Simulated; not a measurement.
## The complex V_Al-V_O in Al2O3 (R-3c) at charge −1

Wanted: the geometry of V_Al-V_O at charge −1 in Al2O3 (R-3c), and the states that it brings. We take a cell of 80 host atoms with 1 Al and 1 O taken out.

Calculated with an electronic-structure code; plane-wave PAW DFT, PBEsol; relaxation and single points of a defect supercell at fixed charge in a uniform background.

### 1. The structure

The cell holds 78 atoms: 31 Al and 47 O. Cell: a = 10.278 Å, b = 10.278 Å, c = 10.278 Å, α = 55.3°, β = 55.3°, γ = 55.3°. It derives from Al2O3 (space group R-3c). Nearest the centre at fractional (0.526, 0.352, 0.449): O17 at 2.13 Å, O46 at 2.19 Å, Al51 at 2.24 Å, O19 at 2.24 Å, O25 at 2.24 Å, Al40 at 2.47 Å, Al52 at 2.69 Å, O15 at 2.75 Å. The cell carries charge −1.

Coordinates:

```xyz
78
Lattice="4.7733 2.7559 8.6752 -4.7733 2.7559 8.6752 0.0000 -5.5117 8.6752" Properties=species:S:1:pos:R:3 pbc="T T T"
Al    0.0000    0.0000    8.4317
Al    0.0000    0.0000    1.9253
Al    0.0000    0.0000    4.5811
O     0.9268   -1.3779    5.4220
O     1.6567    0.1137    7.5908
O    -1.6567   -0.1137    5.4220
O     0.7299    1.4916    5.4220
O    -0.7299   -1.4916    7.5908
O    -0.9268    1.3779    7.5908
Al    0.0000   -2.7559   12.7694
Al    0.0000   -2.7559   15.4252
Al    0.0000   -2.7559    6.2629
Al    0.0000   -2.7559    8.9188
O     0.9268   -4.1338    9.7597
O     1.6567   -2.6422   11.9285
O    -1.6567   -2.8696    9.7597
O     0.7299   -1.2642    9.7597
O    -0.7299   -4.2475   11.9285
O    -0.9268   -1.3779   11.9285
Al   -2.3867    1.3779   12.7694
Al   -2.3867    1.3779   15.4252
Al   -2.3867    1.3779    6.2629
Al   -2.3867    1.3779    8.9188
O    -1.4598    0.0000    9.7597
O    -0.7299    1.4916   11.9285
O    -4.0434    1.2642    9.7597
O    -1.6567    2.8696    9.7597
O    -3.1166   -0.1137   11.9285
O    -3.3135    2.7559   11.9285
Al   -2.3867   -1.3779   17.1070
Al   -2.3867   -1.3779   19.7628
Al   -2.3867   -1.3779   10.6005
Al   -2.3867   -1.3779   13.2564
O    -1.4598   -2.7559   14.0973
O    -0.7299   -1.2642   16.2661
O    -4.0434   -1.4916   14.0973
O    -1.6567    0.1137   14.0973
O    -3.1166   -2.8696   16.2661
O    -3.3135    0.0000   16.2661
Al    2.3867    1.3779   12.7694
Al    2.3867    1.3779   15.4252
Al    2.3867    1.3779    6.2629
Al    2.3867    1.3779    8.9188
O     3.3135    0.0000    9.7597
O     4.0434    1.4916   11.9285
O     0.7299    1.2642    9.7597
O     3.1166    2.8696    9.7597
O     1.4598    2.7559   11.9285
Al    2.3867   -1.3779   17.1070
Al    2.3867   -1.3779   19.7628
Al    2.3867   -1.3779   10.6005
Al    2.3867   -1.3779   13.2564
O     3.3135   -2.7559   14.0973
O     4.0434   -1.2642   16.2661
O     0.7299   -1.4916   14.0973
O     3.1166    0.1137   14.0973
O     1.6567   -2.8696   16.2661
O     1.4598    0.0000   16.2661
Al    0.0000    2.7559   17.1070
Al    0.0000    2.7559   19.7628
Al    0.0000    2.7559   10.6005
Al    0.0000    2.7559   13.2564
O     0.9268    1.3779   14.0973
O     1.6567    2.8696   16.2661
O    -1.6567    2.6422   14.0973
O     0.7299    4.2475   14.0973
O    -0.7299    1.2642   16.2661
O    -0.9268    4.1338   16.2661
Al    0.0000    0.0000   21.4446
Al    0.0000    0.0000   24.1004
Al    0.0000    0.0000   14.9382
Al    0.0000    0.0000   17.5940
O     0.9268   -1.3779   18.4349
O     1.6567    0.1137   20.6037
O    -1.6567   -0.1137   18.4349
O     0.7299    1.4916   18.4349
O    -0.7299   -1.4916   20.6037
O    -0.9268    1.3779   20.6037
```

The host's dielectric constants go in as inputs: (3.29, 3.29, 3.26) for the electrons alone, (9.66, 9.66, 11.75) with the ions, from a response run on this crystal (DFPT, PBEsol) at that run's own cell.

The cell's shortest repeat is 9.5 Å.

### 2. Relaxing the atoms, PBEsol

Each atom starts 0.05 Å or so off its site in a random direction. Forces are taken at one point at (¼, ¼, ¼). The cell holds 1 electron more than the neutral one, with a uniform background that keeps it neutral on the whole.

File qm1.relax/input.yaml:

```yaml
crystal:
  lattice:
    - [2.38665266, 1.37793456, 4.33762254]
    - [-2.38665266, 1.37793456, 4.33762254]
    - [0.0, -2.75586912, 4.33762254]
  atoms:
    - { symbol: Al, position: [0.6479532, 0.6479532, 0.6479532] }
    - { symbol: Al, position: [0.8520468, 0.8520468, 0.8520468] }
    - { symbol: Al, position: [0.1479532, 0.1479532, 0.1479532] }
    - { symbol: Al, position: [0.3520468, 0.3520468, 0.3520468] }
    - { symbol: O, position: [0.44416831, 0.05583169, 0.75] }
    - { symbol: O, position: [0.94416831, 0.25, 0.55583169] }
    - { symbol: O, position: [0.05583169, 0.75, 0.44416831] }
    - { symbol: O, position: [0.75, 0.44416831, 0.05583169] }
    - { symbol: O, position: [0.25, 0.55583169, 0.94416831] }
    - { symbol: O, position: [0.55583169, 0.94416831, 0.25] }
  supercell: [2, 2, 2]
  defects: [{ vacancy: 1 }, { vacancy: 48 }]
total_charge: -1
basis:
  ecutwfc: 420
  xc_grid: 2
hamiltonian:
  xc: pbesol
  pseudopotentials: { kind: paw, paw: { folder: soft_1 }, xc_functional: pbe }
kpoints:
  mp_grid: { grid: [1, 1, 1], shift: [0.25, 0.25, 0.25] }
scf:
  occupations: { method: fixed }
  max_iter: 80
output:
  forces: true
  charged_corrections:
    epsilon: [3.29, 3.29, 3.26]
    static_epsilon: [9.66, 9.66, 11.75]
    defect_position: [0.525512, 0.35197, 0.449054]
relax:
  f_tol: 0.02
  max_steps: 80
  random_displacement: { amplitude: 0.05, seed: 3601 }
checkpoint:
  write: "../qm1.relax.run"
  compress: false
  write_wavefunctions: true
  write_every: 100000
```

On the command line:

```bash
dft run input.yaml --threads 4 --pin off --max-ram 7536MiB --backend cpu --events-out ev --progress --plain --runs-dir out
```

Numbers of over 12 decimals in the logs are rounded to 6 here.

The log of the run:

```text
[... repeated set-up lines and file paths are left out, and long positions are rounded to six places ...]
Engine: dft, aarch64-unknown-linux-gnu
Pseudopotentials: kind: paw
Pseudopotential: Al, paw, valence charge 3, recommended cutoff 420 eV (normal), soft_1/Al.paw
Pseudopotential: O, paw, valence charge 6, recommended cutoff 420 eV (normal), soft_1/O.paw
Functional definition: PBEsol
  exchange = pbesol_x
  correlation = pbesol_c
Crystal: 78 atoms, lattice volume = 684.717 Å³
Basis set: ecut = 420 eV, 13355 PW (Γ), exchange–correlation on 144×144×144 points (8 copies of the dense FFT grid, shifted against one another)
Bands: 266, of which v1, the nominal top of the filled ones, is band 188 counted from 1 (187 counted from 0)
Symmetry: 1 space group operations
k-points: 1
Non-local potential: Al, projectors of the file, l = 0: 2, l = 1: 2, l = 2: 1
Non-local potential: O, projectors of the file, l = 0: 2, l = 1: 2, l = 2: 1
PAW form: soft (Blöchl's): semilocal exchange-correlation on the pseudo side does not see the compensation charge
PAW frozen core: Al, regenerated for the run's functional, and the local potential with it (the file was generated under x = pbe(κ = 0.804, μ = 0.219515), c = pbe(β = 0.066725))
PAW frozen core: O, regenerated for the run's functional, and the local potential with it (the file was generated under x = pbe(κ = 0.804, μ = 0.219515), c = pbe(β = 0.066725))
PAW one-centre angular grid: Al, 110 points (default); XC on 64 Gauss nodes
PAW one-centre angular grid: O, 110 points (default); XC on 64 Gauss nodes
Initial density: superposition of atomic densities (chi_scale 0.1, normalization cell, long waves kept (reshape's long-wave potential 0.16 eV rms))
Initial wavefunctions: pseudopotential atomic-orbital guess
Functional: x = pbesol(κ = 0.804, μ = 0.123457), c = pbesol(β = 0.046)
SCF iter   1: F=—  HF=-42747.008575 eV  |F-HF|=—  |Δ(HF+E_count)|=         —  Δρ=1.13e-1  dr2=8.86e1  ethr=3.10e-3  ⟨swp⟩=5.0  Hψ=800  notcnv=0  defer=76
preconditioner: auto → Resta (q_TF=auto, 2.469 Å⁻¹)  ε∞=3.3  [insulator: Δε(μ)=3.064 eV  Ē_g=18.043 eV  n_scr=174 (ndim 8)  ℏωp=27.5 eV  f_vac=0.000  ε∞_Penn≈3.3]
SCF iter   2: F=—  HF=-42723.871508 eV  |F-HF|=—  |Δ(HF+E_count)|=    2.31e1  Δρ=4.20e-2  dr2=6.41e0  ethr=3.10e-3  ⟨swp⟩=3.0  Hψ=468  notcnv=0  defer=76
SCF iter   3: F=—  HF=-42722.488185 eV  |F-HF|=—  |Δ(HF+E_count)|=    1.38e0  Δρ=2.47e-2  dr2=3.81e0  ethr=1.71e-3  ⟨swp⟩=2.0  Hψ=276  notcnv=0  defer=76
SCF iter   4: F=—  HF=-42723.230240 eV  |F-HF|=—  |Δ(HF+E_count)|=   7.42e-1  Δρ=2.40e-2  dr2=4.56e0  ethr=1.01e-3  ⟨swp⟩=3.0  Hψ=365  notcnv=0  defer=76
SCF iter   5: F=—  HF=-42722.520287 eV  |F-HF|=—  |Δ(HF+E_count)|=   7.10e-1  Δρ=1.15e-2  dr2=1.57e0  ethr=1.01e-3  ⟨swp⟩=2.0  Hψ=422  notcnv=0  defer=75
SCF iter   6: F=—  HF=-42722.313317 eV  |F-HF|=—  |Δ(HF+E_count)|=   2.07e-1  Δρ=8.28e-3  dr2=8.56e-1  ethr=4.17e-4  ⟨swp⟩=2.0  Hψ=203  notcnv=0  defer=76
SCF iter   7: F=—  HF=-42722.213622 eV  |F-HF|=—  |Δ(HF+E_count)|=   9.97e-2  Δρ=6.23e-3  dr2=4.35e-1  ethr=2.28e-4  ⟨swp⟩=2.0  Hψ=203  notcnv=0  defer=76
SCF iter   8: F=—  HF=-42722.172268 eV  |F-HF|=—  |Δ(HF+E_count)|=   4.14e-2  Δρ=9.92e-3  dr2=1.21e0  ethr=1.16e-4  ⟨swp⟩=3.0  Hψ=420  notcnv=0  defer=76  recentre
SCF iter   9: F=—  HF=-42722.177212 eV  |F-HF|=—  |Δ(HF+E_count)|=   4.94e-3  Δρ=4.43e-3  dr2=2.54e-1  ethr=1.16e-4  ⟨swp⟩=2.0  Hψ=205  notcnv=0  defer=76
SCF iter  10: F=—  HF=-42722.164465 eV  |F-HF|=—  |Δ(HF+E_count)|=   1.27e-2  Δρ=3.59e-3  dr2=1.68e-1  ethr=6.76e-5  ⟨swp⟩=1.0  Hψ=274  notcnv=0  defer=74
SCF iter  11: F=—  HF=-42722.150401 eV  |F-HF|=—  |Δ(HF+E_count)|=   1.41e-2  Δρ=6.85e-4  dr2=6.37e-3  ethr=4.46e-5  ⟨swp⟩=2.0  Hψ=195  notcnv=0  defer=75
SCF iter  12: F=—  HF=-42722.150620 eV  |F-HF|=—  |Δ(HF+E_count)|=   2.19e-4  Δρ=1.98e-4  dr2=5.30e-4  ethr=1.69e-6  ⟨swp⟩=2.0  Hψ=193  notcnv=0  defer=75
SCF iter  13: F=—  HF=-42722.150697 eV  |F-HF|=—  |Δ(HF+E_count)|=   7.69e-5  Δρ=4.42e-4  dr2=2.48e-3  ethr=1.41e-7  ⟨swp⟩=2.0  Hψ=336  notcnv=0  defer=76
SCF iter  14: F=—  HF=-42722.150635 eV  |F-HF|=—  |Δ(HF+E_count)|=   6.23e-5  Δρ=2.55e-4  dr2=8.21e-4  ethr=1.41e-7  ⟨swp⟩=2.0  Hψ=335  notcnv=0  defer=75
SCF iter  15: F=-42722.150597 eV  HF=-42722.150599 eV  |F-HF|=1.36e-6  |Δ(HF+E_count)|=   3.61e-5  Δρ=1.41e-5  dr2=1.76e-6  ethr=2.66e-9  ⟨swp⟩=3.0  Hψ=764  notcnv=0
SCF 1 converged in 15 iterations: F = -42722.150597 eV  dr2 = 1.76e-6
  greatest PAW one-centre occupation: 0.860 electrons in one spin orbital (limit 2), on the O atom at site 24 (counted from 0), in its partial waves of l = 0
relax step   1: F+E_penalty+E_count = -42722.15059747 eV  Δ(F+E_penalty+E_count) = +0.000e0 eV  max|allowed force component| = 3.552e0 eV/Å  Δτ_max = 0.0000 Å  (15 SCF iters, dr2 threshold 1.00e-5 eV, accepted)
[... the SCF cycles and remarks between the steps are left out from here to the last step ...]
relax step   2: F+E_penalty+E_count = -42725.49322358 eV  Δ(F+E_penalty+E_count) = -3.343e0 eV  max|allowed force component| = 2.787e0 eV/Å  Δτ_max = 0.1167 Å  (6 SCF iters, dr2 threshold 1.00e-4 eV, accepted)
relax step   3: F+E_penalty+E_count = -42727.68207904 eV  Δ(F+E_penalty+E_count) = -2.189e0 eV  max|allowed force component| = 5.227e-1 eV/Å  Δτ_max = 0.2000 Å  (6 SCF iters, dr2 threshold 1.00e-4 eV, accepted)
relax step   4: F+E_penalty+E_count = -42727.75061274 eV  Δ(F+E_penalty+E_count) = -6.853e-2 eV  max|allowed force component| = 2.912e-1 eV/Å  Δτ_max = 0.0529 Å  (6 SCF iters, dr2 threshold 1.71e-5 eV, accepted)
relax step   5: F+E_penalty+E_count = -42727.78732064 eV  Δ(F+E_penalty+E_count) = -3.671e-2 eV  max|allowed force component| = 6.057e-2 eV/Å  Δτ_max = 0.0259 Å  (5 SCF iters, dr2 threshold 5.30e-6 eV, accepted)
SCF iter   1: F=—  HF=-42727.788103 eV  |F-HF|=—  |Δ(HF+E_count)|=         —  Δρ=2.99e-4  dr2=4.94e-4  ethr=1.41e-6  ⟨swp⟩=4.0  Hψ=521  notcnv=0  defer=76
SCF iter   2: F=—  HF=-42727.787986 eV  |F-HF|=—  |Δ(HF+E_count)|=   1.18e-4  Δρ=1.55e-4  dr2=1.34e-4  ethr=1.32e-7  ⟨swp⟩=3.0  Hψ=415  notcnv=0  defer=74
SCF iter   3: F=—  HF=-42727.787961 eV  |F-HF|=—  |Δ(HF+E_count)|=   2.46e-5  Δρ=5.90e-5  dr2=1.66e-5  ethr=3.56e-8  ⟨swp⟩=2.0  Hψ=333  notcnv=0  defer=74
SCF iter   4: F=—  HF=-42727.788421 eV  |F-HF|=—  |Δ(HF+E_count)|=   4.60e-4  Δρ=1.25e-5  dr2=8.36e-7  ethr=4.41e-9  ⟨swp⟩=2.0  Hψ=359  notcnv=0  defer=74
SCF iter   5: F=-42727.788421 eV  HF=-42727.788421 eV  |F-HF|=4.07e-8  |Δ(HF+E_count)|=   6.74e-8  Δρ=3.75e-6  dr2=7.98e-8  ethr=2.66e-11  ⟨swp⟩=5.0  Hψ=814  notcnv=0
SCF 6 converged in 5 iterations: F = -42727.788421 eV  dr2 = 7.98e-8
relax step   6: F+E_penalty+E_count = -42727.78842076 eV  Δ(F+E_penalty+E_count) = -1.100e-3 eV  max|allowed force component| = 1.003e-2 eV/Å  Δτ_max = 0.0044 Å  (5 SCF iters, accepted)
NSCF: frozen V_eff on 1 k-points
the band table was solved once a step of the walk had ended and its energy, with any forces and stress, was formed, with the checks that follow a solve (1410 applications of the Hamiltonian). They found nothing against the state; [...]
SCF converged after 5 iterations
Free energy (F): -42727.788421 eV
Harris-Foulkes:  -42727.788421 eV  (|F-HF|=4.07e-8)
Internal energy: -42727.788421 eV  (E = F + TS)
E sigma→0 (E₀):  -42727.788421 eV
Fermi energy:    7.984915 eV
--- Per-component energies (eV) ---
  E_band       = 318.705439
  E_kinetic    = 8905.987753
  E_local      = -16167.315933  (includes V_loc(G=0)·N_el)
  E_nonlocal   = 2771.622940
  E_hartree    = 6144.930376
  E_xc         = -4576.465185
  E_vxc        = -5299.664317  (∫ρ·V_xc dr)
  E_paw        = -21567.889129  (= ΣΔE_a)
  E_vpaw       = -2181.825362  (= ΣTr[D̂ρ^β])
  E_aug_tail   = 0.037235  (compensation charges beyond the density's cutoff)
  E_ewald      = -18240.948322
  E_core_change = 2.251843  (= ΣΔE_core)
  E_smearing   = -0.000000  (= −TS)
  E_closure    = -0.000000  (closes the sum)
  E_deformation_potential = -18.050597  (in the stress; not in F)
  Σ components = -42727.788421   (vs F -42727.788421, Δ=0.00e0)
--- Forces (eV/Å), atoms counted from 1 ---
  atom   1  Al     0.00160112     0.00211667    -0.00021023
  atom   2  Al     0.00052682    -0.00045765    -0.00289183
  [... 12 atoms left out ...]
  atom  15  O     -0.00260351     0.00466665     0.00122995
  [... 1 atom left out ...]
  atom  17  O     -0.00086754     0.00148838     0.00125636
  [... 1 atom left out ...]
  atom  19  O      0.00298421     0.00387922    -0.00287958
  [... 4 atoms left out ...]
  atom  24  O      0.00177348    -0.00020805     0.00263657
  atom  25  O      0.00258969    -0.00271737    -0.00219193
  [... 14 atoms left out ...]
  atom  40  Al     0.00431179     0.00638426     0.00169192
  [... 5 atoms left out ...]
  atom  46  O     -0.00197078    -0.00434694     0.00272760
  [... 1 atom left out ...]
  atom  48  O      0.00400440     0.00078397    -0.00042937
  [... 2 atoms left out ...]
  atom  51  Al     0.00146086    -0.00515384    -0.00165907
  atom  52  Al     0.00901049     0.00274613     0.00324957
  [... 26 atoms left out ...]
  max |Σ_I F_I| component: 5.73e-5 eV/Å
--- Charged-cell corrections in eV (Makov–Payne, q = -1.000 e, ε = [9.660, 9.660, 11.750]) ---
  F (periodic)     = -42727.788421  (uncorrected; the corrections below are reported, never added to it)
  E_corr1          = +0.228800  (monopole, q²α_M/2ε̄L, of the cell on which ε is isotropic)
  F Makov-Payne    = -42727.559621  (F + E_corr1; no measured alignment; for a localised charge, not one spread in a band: unchecked)
  no potential alignment in this run, which stands beside a crystal: run the host's input off dft write-host-input, and read the two finished runs by dft place-levels (neither reads a slab, a wire or a sheet, whose cell leaves a vacuum)
--- Band table (eV) ---
  k-point 0: bands = ["-11.9743", "-11.4605", "-11.2034", "-11.0237", [... 258 left out ...] "20.0505", "20.1087", "20.1268", "20.1449"]
--- Relaxed structure (6 steps of the walk, 6 accepted, 0 SCFs on fresh bases) ---
  F+E_penalty+E_count = -42727.78842076 eV   max|allowed force component| = 1.003e-2 eV/Å
  atoms:
    - { symbol: Al, position: [0.333438, 0.332325, 0.331966] }
    - { symbol: Al, position: [0.073537, 0.076566, 0.072019] }
    [... 12 atoms left out ...]
    - { symbol: O, position: [0.476470, 0.131314, 0.765366] }
    [... 1 atom left out ...]
    - { symbol: O, position: [0.372665, 0.206771, 0.534515] }
    [... 1 atom left out ...]
    - { symbol: O, position: [0.264578, 0.479871, 0.635761] }
    [... 4 atoms left out ...]
    - { symbol: O, position: [0.207047, 0.532259, 0.371183] }
    - { symbol: O, position: [0.479062, 0.639027, 0.262926] }
    [... 14 atoms left out ...]
    - { symbol: Al, position: [0.849693, 0.334872, 0.303525] }
    [... 5 atoms left out ...]
    - { symbol: O, position: [0.535575, 0.367563, 0.214295] }
    [... 1 atom left out ...]
    - { symbol: O, position: [0.781588, 0.470033, 0.124691] }
    [... 2 atoms left out ...]
    - { symbol: Al, position: [0.559056, 0.064773, 0.580523] }
    - { symbol: Al, position: [0.678082, 0.167982, 0.693771] }
    [... 26 atoms left out ...]
```

Wall time 86 s (4 threads of Arm Neoverse N1, shared host); peak memory 1.3 GiB; 5.4 min of CPU time.

Relaxation path:

| step | energy less that of the first step (eV) | largest force component (eV/Å) |
| --- | --- | --- |
| 1 | 0.0000 | 3.5519 |
| 2 | -3.3426 | 2.7868 |
| 3 | -5.5315 | 0.5227 |
| 4 | -5.6000 | 0.2912 |
| 5 | -5.6367 | 0.0606 |
| 6 | -5.6378 | 0.0100 |

The atoms that moved most (Å, from the sites as typed, ahead of the random displacement, the mean shift of all atoms taken out):

```
atom      dx      dy      dz  length
Al40   0.073   0.210   0.140   0.263
 Al1   0.007   0.002   0.223   0.223
Al51  -0.025  -0.106  -0.153   0.188
Al61  -0.003  -0.175   0.014   0.176
Al52   0.050  -0.118   0.102   0.163
Al32   0.135   0.081   0.025   0.159
 O24  -0.091  -0.012  -0.126   0.156
 O25  -0.032   0.137   0.052   0.150
```

The largest force component ends at 0.0100 eV/Å, within the tolerance of 0.02 eV/Å. The energy fell by 5.64 eV, counted from the randomly displaced start.

The atoms nearest to the centre after the run:

| atom | distance (Å) |
| --- | --- |
| O17 | 2.252 |
| O46 | 2.270 |
| Al51 | 2.344 |
| O19 | 2.368 |
| O25 | 2.369 |
| O15 | 2.649 |
| Al40 | 2.708 |
| Al52 | 2.840 |
| O55 | 2.881 |

(Continued in part 2 of 2.)

[Logs are printed without paths, hosts, clocks, repeated set-up lines and the standing remarks that a program may print on its own settings, such as how far it seeks lower states.]

[Hosts, paths, dates, database ids (printed as entryN), source tags and the programs' standing remarks are cut or masked in the printed files.]

[A defect's name tells the site on which it was built; relaxed atoms can leave that site.]

[For some hosts the program warned that the k-mesh of the response run may be too coarse for force constants and the static dielectric constant; such warnings are not shown here.]
